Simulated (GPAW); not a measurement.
**BN: what the settings do to the optical spectrum**

Settings are changed, step by step, from a base run on BN. The cell comes from an older database entry, whose edges can differ from later determinations, mostly by under a per cent.

Calculated with GPAW 26.7.0; DFT, PBE, plane-wave PAW (GPAW data sets), scalar-relativistic, RPA, optical limit.

The database entry behind the starting cell has ideal inner coordinates that were not refined, so it need not match the best structure at ambient conditions.

## Step 1: The starting structure

Symmetry: P6_3mc, No. 186, hexagonal system. Conventional cell: a = 2.536 Å, b = 2.536 Å, c = 4.199 Å, α = 90.00°, β = 90.00°, γ = 120.00°. Nearest to N lie 4 B at 1.56 to 1.57 Å. B has 4 N at 1.56 to 1.57 Å nearest. Farther neighbours and most contacts between anions are not listed.

As a file:

```cif
data_structure
_symmetry_space_group_name_H-M 'P6_3mc'
_symmetry_Int_Tables_number 186
_cell_length_a 2.5360
_cell_length_b 2.5360
_cell_length_c 4.1990
_cell_angle_alpha 90.000
_cell_angle_beta 90.000
_cell_angle_gamma 120.000
_cell_volume 23.39
loop_
_atom_site_label
_atom_site_type_symbol
_atom_site_symmetry_multiplicity
_atom_site_Wyckoff_symbol
_atom_site_fract_x
_atom_site_fract_y
_atom_site_fract_z
_atom_site_occupancy
N1 N 2 b 0.33333 0.66667 0.87500 1
B1 B 2 b 0.33333 0.66667 0.50000 1
```

## Step 2: Bands for the response

At the fixed density, many empty bands are solved on the mesh of the response, since the spectrum sums over them.

This step: DFT, PBE, plane-wave PAW (GPAW data sets), scalar-relativistic, bands at fixed density (GPAW 26.7.0).

The input, nscf.py:

```python
from ase.dft.bandgap import bandgap
from gpaw import GPAW, FermiDirac

calc = GPAW('gs.gpw').fixed_density(kpts={'size': (15, 15, 8), 'gamma': True}, nbands=30, convergence={'bands': 24},
                                    occupations=FermiDirac(0.001), txt='nscf.txt')
print('gap (eV)', bandgap(calc, output=None)[0])
print('direct gap (eV)', bandgap(calc, direct=True, output=None)[0])
print('top band over the Fermi level (eV)', min(calc.get_eigenvalues(kpt=k)[23] for k in range(len(calc.get_ibz_k_points()))) - calc.get_fermi_level())
calc.write('full.gpw', mode='all')
```

On the command line:

```console
$ OMP_NUM_THREADS=1 python nscf.py
```

Numbers of over 12 decimals in the logs are rounded to 6 here.

What it wrote:

```text
Diagonalizing LCAO Hamiltonian
Converting LCAO to pw mode
convergence criteria:
- Maximum integral of absolute [eigenst]ate change: 4e-08 eV^2 / valence electron
maximum number of iterations: 150

SCF iterations
|iter     |      energy | eigst |  dens |
|iter:   1||             | +2.73 |       |
|iter:   2||             | +1.19 |       |
|iter:   3||             | -0.69 |       |
|iter:   4||             | -2.24 |       |
|iter:   5||             | -4.02 |       |
|iter:   6||             | -5.50 |       |
|iter:   7||             | -7.06 |       |
|iter:   8||             | -8.01c|       |
SCF steps: 8
  __  _  _
 | _ |_)|_||  |
 |__||  | ||/\| - 26.7.0

Versions:
  Python: 3.12.14
  ASE:    3.29.0
  Numpy:  2.5.5
  Scipy:  1.18.1
  Libxc:  7.0.0

Input parameters:
  mode=PW(ecut=550.0),
  convergence={'bands': 24},
  gpts=array([14, 14, 24]),
  kpts=MonkhorstPack(size=(15, 15, 8), gamma=True),
  maxiter=150,
  nbands=30,
  occupations=Occupations(name='fermi-dirac', width=0.001, fixmagmom=False),
  parallel={},
  xc=XC(name='PBE')

--- standard output ---
gap (eV) 5.187994
direct gap (eV) 8.331098
top band over the Fermi level (eV) 25.577855
```

Wall time 59 s (1 thread of Arm Neoverse V1, shared host); peak memory 0.23 GiB.

Read-outs, printed or worked out from the files:

- gap on the k-mesh: 5.188 eV
- direct gap on the mesh: 8.331 eV

## Step 3: Dielectric function, RPA

Local fields let the induced charge screen the field inside the cell, which as a rule lowers ε, most along directions where the density is uneven.

This step: DFT, PBE, plane-wave PAW (GPAW data sets), scalar-relativistic, RPA, optical limit (GPAW 26.7.0).

The input, df.py:

```python
from gpaw.response.df import DielectricFunction

df = DielectricFunction('full.gpw', frequencies={'type': 'nonlinear', 'domega0': 0.03, 'omega2': 8},
                        ecut=70,
                        eta=0.12,
                        nbands=24,
                        txt='df.txt')
for direction in ['x', 'z']:
    df.get_dielectric_function(xc='RPA', direction=direction, filename=f'df_{direction}.csv')
```

On the command line:

```console
$ OMP_NUM_THREADS=1 python df.py
```

What it wrote:

```text
Using integrator: PointIntegrator
NonLinearFrequencyDescriptor(from 0.000 to 57.539 eV, 483 points)
Nonperiodic BCs:  [False False False]
Using integrator: PointIntegrator
NonLinearFrequencyDescriptor(from 0.000 to 57.539 eV, 483 points)
Nonperiodic BCs:  [False False False]

Calculating chi0 body with:
    Ground state adapter containing:
    Number of spins: 1
    Number of kpoints: 1800
    Number of irreducible kpoints: 192
    Number of completely occupied states: 8
    Number of partially occupied states: 8

    Linear response parametrization:
    q_c: [0.0, 0.0, 0.0]
[...]
Calculating chi0 optical extensions with:
    Ground state adapter containing:
    Number of spins: 1
    Number of kpoints: 1800
    Number of irreducible kpoints: 192
    Number of completely occupied states: 8
    Number of partially occupied states: 8

    Linear response parametrization:
    Number of frequency points: 483
    Planewave cutoff: 70.0
    Number of bands: 24
    Number of planewaves: 35
    Broadening (eta): 0.12
Integrating chi0 head and wings.

Symmetries of q_c:
    Direct symmetries (Uq -> q): 6
    Indirect symmetries (TUq -> q): 6
In total 12 allowed symmetries.

192 groups of equivalent kpoints. 89.333333% reduction.

Integral kind: spectral function wings
```

The job ended after 9.1 s (1 thread; peak memory 0.23 GiB).

Numbers from this step:

| Quantity | Value |
| --- | --- |
| electronic dielectric constant ε∞, mean over x, y and z (by symmetry where fewer were run) | 4.500 |
| main peak of Im epsilon, first axis | 11.27 eV |

The Im ε has structure finer than the step of the table below, so its rows give means over 0.5 eV, whole bins alone (the curve runs from 0 to 14.0 eV). Peaks (eV: height): E ∥ x 11.25: 14.2; E ∥ z 10.31: 12.7, 10.95: 12.8, 12.02: 9.94, 13.77: 8.92.

Values under the direct gap are tails of Lorentzian lines. The Im ε by photon energy; means over each step:

| photon energy (eV) | E ∥ x | E ∥ z |
| --- | --- | --- |
| 0.5 | 0.00255 | 0.00292 |
| 1.0 | 0.00515 | 0.00591 |
| 1.5 | 0.00786 | 0.00904 |
| 2.0 | 0.0108 | 0.0124 |
| 2.5 | 0.0139 | 0.0161 |
| 3.0 | 0.0174 | 0.0203 |
| 3.5 | 0.0214 | 0.0250 |
| 4.0 | 0.0260 | 0.0307 |
| 4.5 | 0.0314 | 0.0375 |
| 5.0 | 0.0380 | 0.0460 |
| 5.5 | 0.0463 | 0.0569 |
| 6.0 | 0.0569 | 0.0716 |
| 6.5 | 0.0711 | 0.0923 |
| 7.0 | 0.0911 | 0.124 |
| 7.5 | 0.122 | 0.178 |
| 8.0 | 0.179 | 0.303 |
| 8.5 | 0.389 | 1.05 |
| 9.0 | 0.930 | 2.94 |
| 9.5 | 2.06 | 5.73 |
| 10.0 | 4.20 | 8.65 |
| 10.5 | 10.0 | 11.8 |
| 11.0 | 12.0 | 12.1 |
| 11.5 | 12.7 | 9.12 |
| 12.0 | 10.6 | 8.75 |
| 12.5 | 9.45 | 6.57 |
| 13.0 | 7.54 | 8.12 |
| 13.5 | 7.20 | 7.91 |

## Step 4: Scissors of 0.25 eV

A scissors shift moves all empty bands up rigidly, as a cheap stand-in for the quasiparticle correction.

df.py, as its differences from that of step 3:

```diff
@@ -6,2 +6,3 @@
                         nbands=24,
+                        eshift=0.25,
                         txt='df.txt')
```

On the command line:

```console
$ OMP_NUM_THREADS=1 python df.py
```

What it wrote:

```text
Using integrator: PointIntegrator
NonLinearFrequencyDescriptor(from 0.000 to 57.539 eV, 483 points)
Nonperiodic BCs:  [False False False]
Using integrator: PointIntegrator
NonLinearFrequencyDescriptor(from 0.000 to 57.539 eV, 483 points)
Nonperiodic BCs:  [False False False]

Calculating chi0 body with:
    Ground state adapter containing:
    Number of spins: 1
    Number of kpoints: 1800
    Number of irreducible kpoints: 192
    Number of completely occupied states: 8
    Number of partially occupied states: 8

    Linear response parametrization:
    q_c: [0.0, 0.0, 0.0]
[...]
Calculating chi0 optical extensions with:
    Ground state adapter containing:
    Number of spins: 1
    Number of kpoints: 1800
    Number of irreducible kpoints: 192
    Number of completely occupied states: 8
    Number of partially occupied states: 8

    Linear response parametrization:
    Number of frequency points: 483
    Planewave cutoff: 70.0
    Number of bands: 24
    Number of planewaves: 35
    Broadening (eta): 0.12
Integrating chi0 head and wings.

Symmetries of q_c:
    Direct symmetries (Uq -> q): 6
    Indirect symmetries (TUq -> q): 6
In total 12 allowed symmetries.

192 groups of equivalent kpoints. 89.333333% reduction.

Integral kind: spectral function wings
```

Wall time 9.1 s (1 thread); peak memory 0.23 GiB.

Read-outs, printed or worked out from the files:

| Quantity | Value |
| --- | --- |
| electronic dielectric constant ε∞, mean over x, y and z (by symmetry where fewer were run) | 4.435 |
| main peak of Im epsilon, first axis | 11.53 eV |

The runs together, line E ∥ x. Im ε, E ∥ x against photon energy; read off at these points:

| photon energy (eV) | base run | scissors of 0.25 eV |
| --- | --- | --- |
| 0.00 | 0 | 0 |
| 0.50 | 0.00254 | 0.00239 |
| 1.00 | 0.00514 | 0.00483 |
| 1.50 | 0.00786 | 0.00738 |
| 2.00 | 0.0107 | 0.0101 |
| 2.50 | 0.0139 | 0.0130 |
| 3.00 | 0.0174 | 0.0162 |
| 3.50 | 0.0213 | 0.0199 |
| 4.00 | 0.0259 | 0.0241 |
| 4.50 | 0.0314 | 0.0290 |
| 5.00 | 0.0380 | 0.0350 |
| 5.50 | 0.0462 | 0.0423 |
| 6.00 | 0.0568 | 0.0515 |
| 6.50 | 0.0709 | 0.0636 |
| 7.00 | 0.0907 | 0.0802 |
| 7.50 | 0.121 | 0.104 |
| 8.00 | 0.175 | 0.144 |
| 8.50 | 0.376 | 0.233 |
| 9.00 | 0.917 | 0.601 |
| 9.50 | 1.92 | 1.33 |
| 10.00 | 3.77 | 3.07 |
| 10.50 | 10.3 | 6.86 |
| 11.00 | 11.4 | 11.6 |
| 11.25 | 14.1 | 11.3 |
| 11.50 | 12.4 | 14.0 |
| 12.00 | 10.5 | 11.4 |
| 12.50 | 9.63 | 10.5 |
| 13.00 | 7.64 | 8.03 |
| 13.50 | 7.06 | 7.20 |

ε∞ goes from 4.50 to 4.43 and the main peak goes from 11.3 to 11.5 eV, at about the same cost with the bands' step included (this step alone took 9.1 s, against 9.1 s).

## Step 5: Scissors of 0.5 eV

The gap is opened by hand; the transitions move up and the static response falls.

df.py, as its differences from that of step 4:

```diff
@@ -6,3 +6,3 @@
                         nbands=24,
-                        eshift=0.25,
+                        eshift=0.5,
                         txt='df.txt')
```

On the command line:

```console
$ OMP_NUM_THREADS=1 python df.py
```

What it wrote:

```text
Using integrator: PointIntegrator
NonLinearFrequencyDescriptor(from 0.000 to 57.539 eV, 483 points)
Nonperiodic BCs:  [False False False]
Using integrator: PointIntegrator
NonLinearFrequencyDescriptor(from 0.000 to 57.539 eV, 483 points)
Nonperiodic BCs:  [False False False]

Calculating chi0 body with:
    Ground state adapter containing:
    Number of spins: 1
    Number of kpoints: 1800
    Number of irreducible kpoints: 192
    Number of completely occupied states: 8
    Number of partially occupied states: 8

    Linear response parametrization:
    q_c: [0.0, 0.0, 0.0]
[...]
Calculating chi0 optical extensions with:
    Ground state adapter containing:
    Number of spins: 1
    Number of kpoints: 1800
    Number of irreducible kpoints: 192
    Number of completely occupied states: 8
    Number of partially occupied states: 8

    Linear response parametrization:
    Number of frequency points: 483
    Planewave cutoff: 70.0
    Number of bands: 24
    Number of planewaves: 35
    Broadening (eta): 0.12
Integrating chi0 head and wings.

Symmetries of q_c:
    Direct symmetries (Uq -> q): 6
    Indirect symmetries (TUq -> q): 6
In total 12 allowed symmetries.

192 groups of equivalent kpoints. 89.333333% reduction.

Integral kind: spectral function wings
```

Run time: 9.3 s. Hardware: 1 thread; peak memory 0.23 GiB.

Numbers from this step:

```
electronic dielectric constant ε∞, mean over x, y and z (by symmetry where fewer were run) : 4.372
main peak of Im epsilon, first axis                                                        : 11.78 eV
```

The runs together, line E ∥ x. The Im ε, E ∥ x by photon energy; read off at these points:

| photon energy (eV) | base run | scissors of 0.5 eV |
| --- | --- | --- |
| 0.00 | 0 | 0 |
| 0.50 | 0.00254 | 0.00225 |
| 1.00 | 0.00514 | 0.00455 |
| 1.50 | 0.00786 | 0.00694 |
| 2.00 | 0.0107 | 0.00947 |
| 2.50 | 0.0139 | 0.0122 |
| 3.00 | 0.0174 | 0.0152 |
| 3.50 | 0.0213 | 0.0186 |
| 4.00 | 0.0259 | 0.0224 |
| 4.50 | 0.0314 | 0.0269 |
| 5.00 | 0.0380 | 0.0323 |
| 5.50 | 0.0462 | 0.0388 |
| 6.00 | 0.0568 | 0.0470 |
| 6.50 | 0.0709 | 0.0575 |
| 7.00 | 0.0907 | 0.0716 |
| 7.50 | 0.121 | 0.0914 |
| 8.00 | 0.175 | 0.122 |
| 8.50 | 0.376 | 0.176 |
| 9.00 | 0.917 | 0.377 |
| 9.50 | 1.92 | 0.916 |
| 10.00 | 3.77 | 1.92 |
| 10.50 | 10.3 | 3.77 |
| 11.00 | 11.4 | 10.3 |
| 11.25 | 14.1 | 11.6 |
| 11.50 | 12.4 | 11.4 |
| 11.79 | 11.0 | 14.2 |
| 12.00 | 10.5 | 12.4 |
| 12.50 | 9.63 | 10.5 |
| 13.00 | 7.64 | 9.66 |
| 13.50 | 7.06 | 7.63 |

ε∞ goes from 4.50 to 4.37 and the main peak goes from 11.3 to 11.8 eV, at about the same cost with the bands' step included (this step alone took 9.3 s, against 9.1 s).

## Step 6: Scissors of 0.75 eV

df.py, as its differences from that of step 5:

```diff
@@ -6,3 +6,3 @@
                         nbands=24,
-                        eshift=0.5,
+                        eshift=0.75,
                         txt='df.txt')
```

On the command line:

```console
$ OMP_NUM_THREADS=1 python df.py
```

What it wrote:

```text
Using integrator: PointIntegrator
NonLinearFrequencyDescriptor(from 0.000 to 57.539 eV, 483 points)
Nonperiodic BCs:  [False False False]
Using integrator: PointIntegrator
NonLinearFrequencyDescriptor(from 0.000 to 57.539 eV, 483 points)
Nonperiodic BCs:  [False False False]

Calculating chi0 body with:
    Ground state adapter containing:
    Number of spins: 1
    Number of kpoints: 1800
    Number of irreducible kpoints: 192
    Number of completely occupied states: 8
    Number of partially occupied states: 8

    Linear response parametrization:
    q_c: [0.0, 0.0, 0.0]
[...]
Calculating chi0 optical extensions with:
    Ground state adapter containing:
    Number of spins: 1
    Number of kpoints: 1800
    Number of irreducible kpoints: 192
    Number of completely occupied states: 8
    Number of partially occupied states: 8

    Linear response parametrization:
    Number of frequency points: 483
    Planewave cutoff: 70.0
    Number of bands: 24
    Number of planewaves: 35
    Broadening (eta): 0.12
Integrating chi0 head and wings.

Symmetries of q_c:
    Direct symmetries (Uq -> q): 6
    Indirect symmetries (TUq -> q): 6
In total 12 allowed symmetries.

192 groups of equivalent kpoints. 89.333333% reduction.

Integral kind: spectral function wings
```

The job ended after 9.2 s (1 thread; peak memory 0.23 GiB).

Numbers from this step:

```
electronic dielectric constant ε∞, mean over x, y and z (by symmetry where fewer were run) : 4.312
main peak of Im epsilon, first axis                                                        : 12.02 eV
```

The runs together, line E ∥ x. The Im ε, E ∥ x by photon energy; read off at these points:

| photon energy (eV) | base run | scissors of 0.75 eV |
| --- | --- | --- |
| 0.00 | 0 | 0 |
| 0.50 | 0.00254 | 0.00212 |
| 1.00 | 0.00514 | 0.00429 |
| 1.50 | 0.00786 | 0.00653 |
| 2.00 | 0.0107 | 0.00891 |
| 2.50 | 0.0139 | 0.0115 |
| 3.00 | 0.0174 | 0.0143 |
| 3.50 | 0.0213 | 0.0174 |
| 4.00 | 0.0259 | 0.0209 |
| 4.50 | 0.0314 | 0.0251 |
| 5.00 | 0.0380 | 0.0299 |
| 5.50 | 0.0462 | 0.0358 |
| 6.00 | 0.0568 | 0.0430 |
| 6.50 | 0.0709 | 0.0522 |
| 7.00 | 0.0907 | 0.0643 |
| 7.50 | 0.121 | 0.0808 |
| 8.00 | 0.175 | 0.105 |
| 8.50 | 0.376 | 0.144 |
| 9.00 | 0.917 | 0.234 |
| 9.50 | 1.92 | 0.602 |
| 10.00 | 3.77 | 1.33 |
| 10.50 | 10.3 | 3.06 |
| 11.00 | 11.4 | 6.85 |
| 11.25 | 14.1 | 10.3 |
| 11.50 | 12.4 | 11.6 |
| 12.00 | 10.5 | 14.0 |
| 12.50 | 9.63 | 11.4 |
| 13.00 | 7.64 | 10.5 |
| 13.50 | 7.06 | 8.05 |

ε∞ goes from 4.50 to 4.31 and the main peak goes from 11.3 to 12.0 eV, at about the same cost with the bands' step included (this step alone took 9.2 s, against 9.1 s).

[end of part 1 of 2]

[Machine, clock and banner lines and Python warnings are left out of the logs.]

[Logs are printed without paths, hosts, clocks, repeated set-up lines and the standing remarks that a program may print on its own settings, such as how far it seeks lower states.]

[Hosts, paths, dates, database ids (printed as entryN), source tags and the programs' standing remarks are cut or masked in the printed files.]
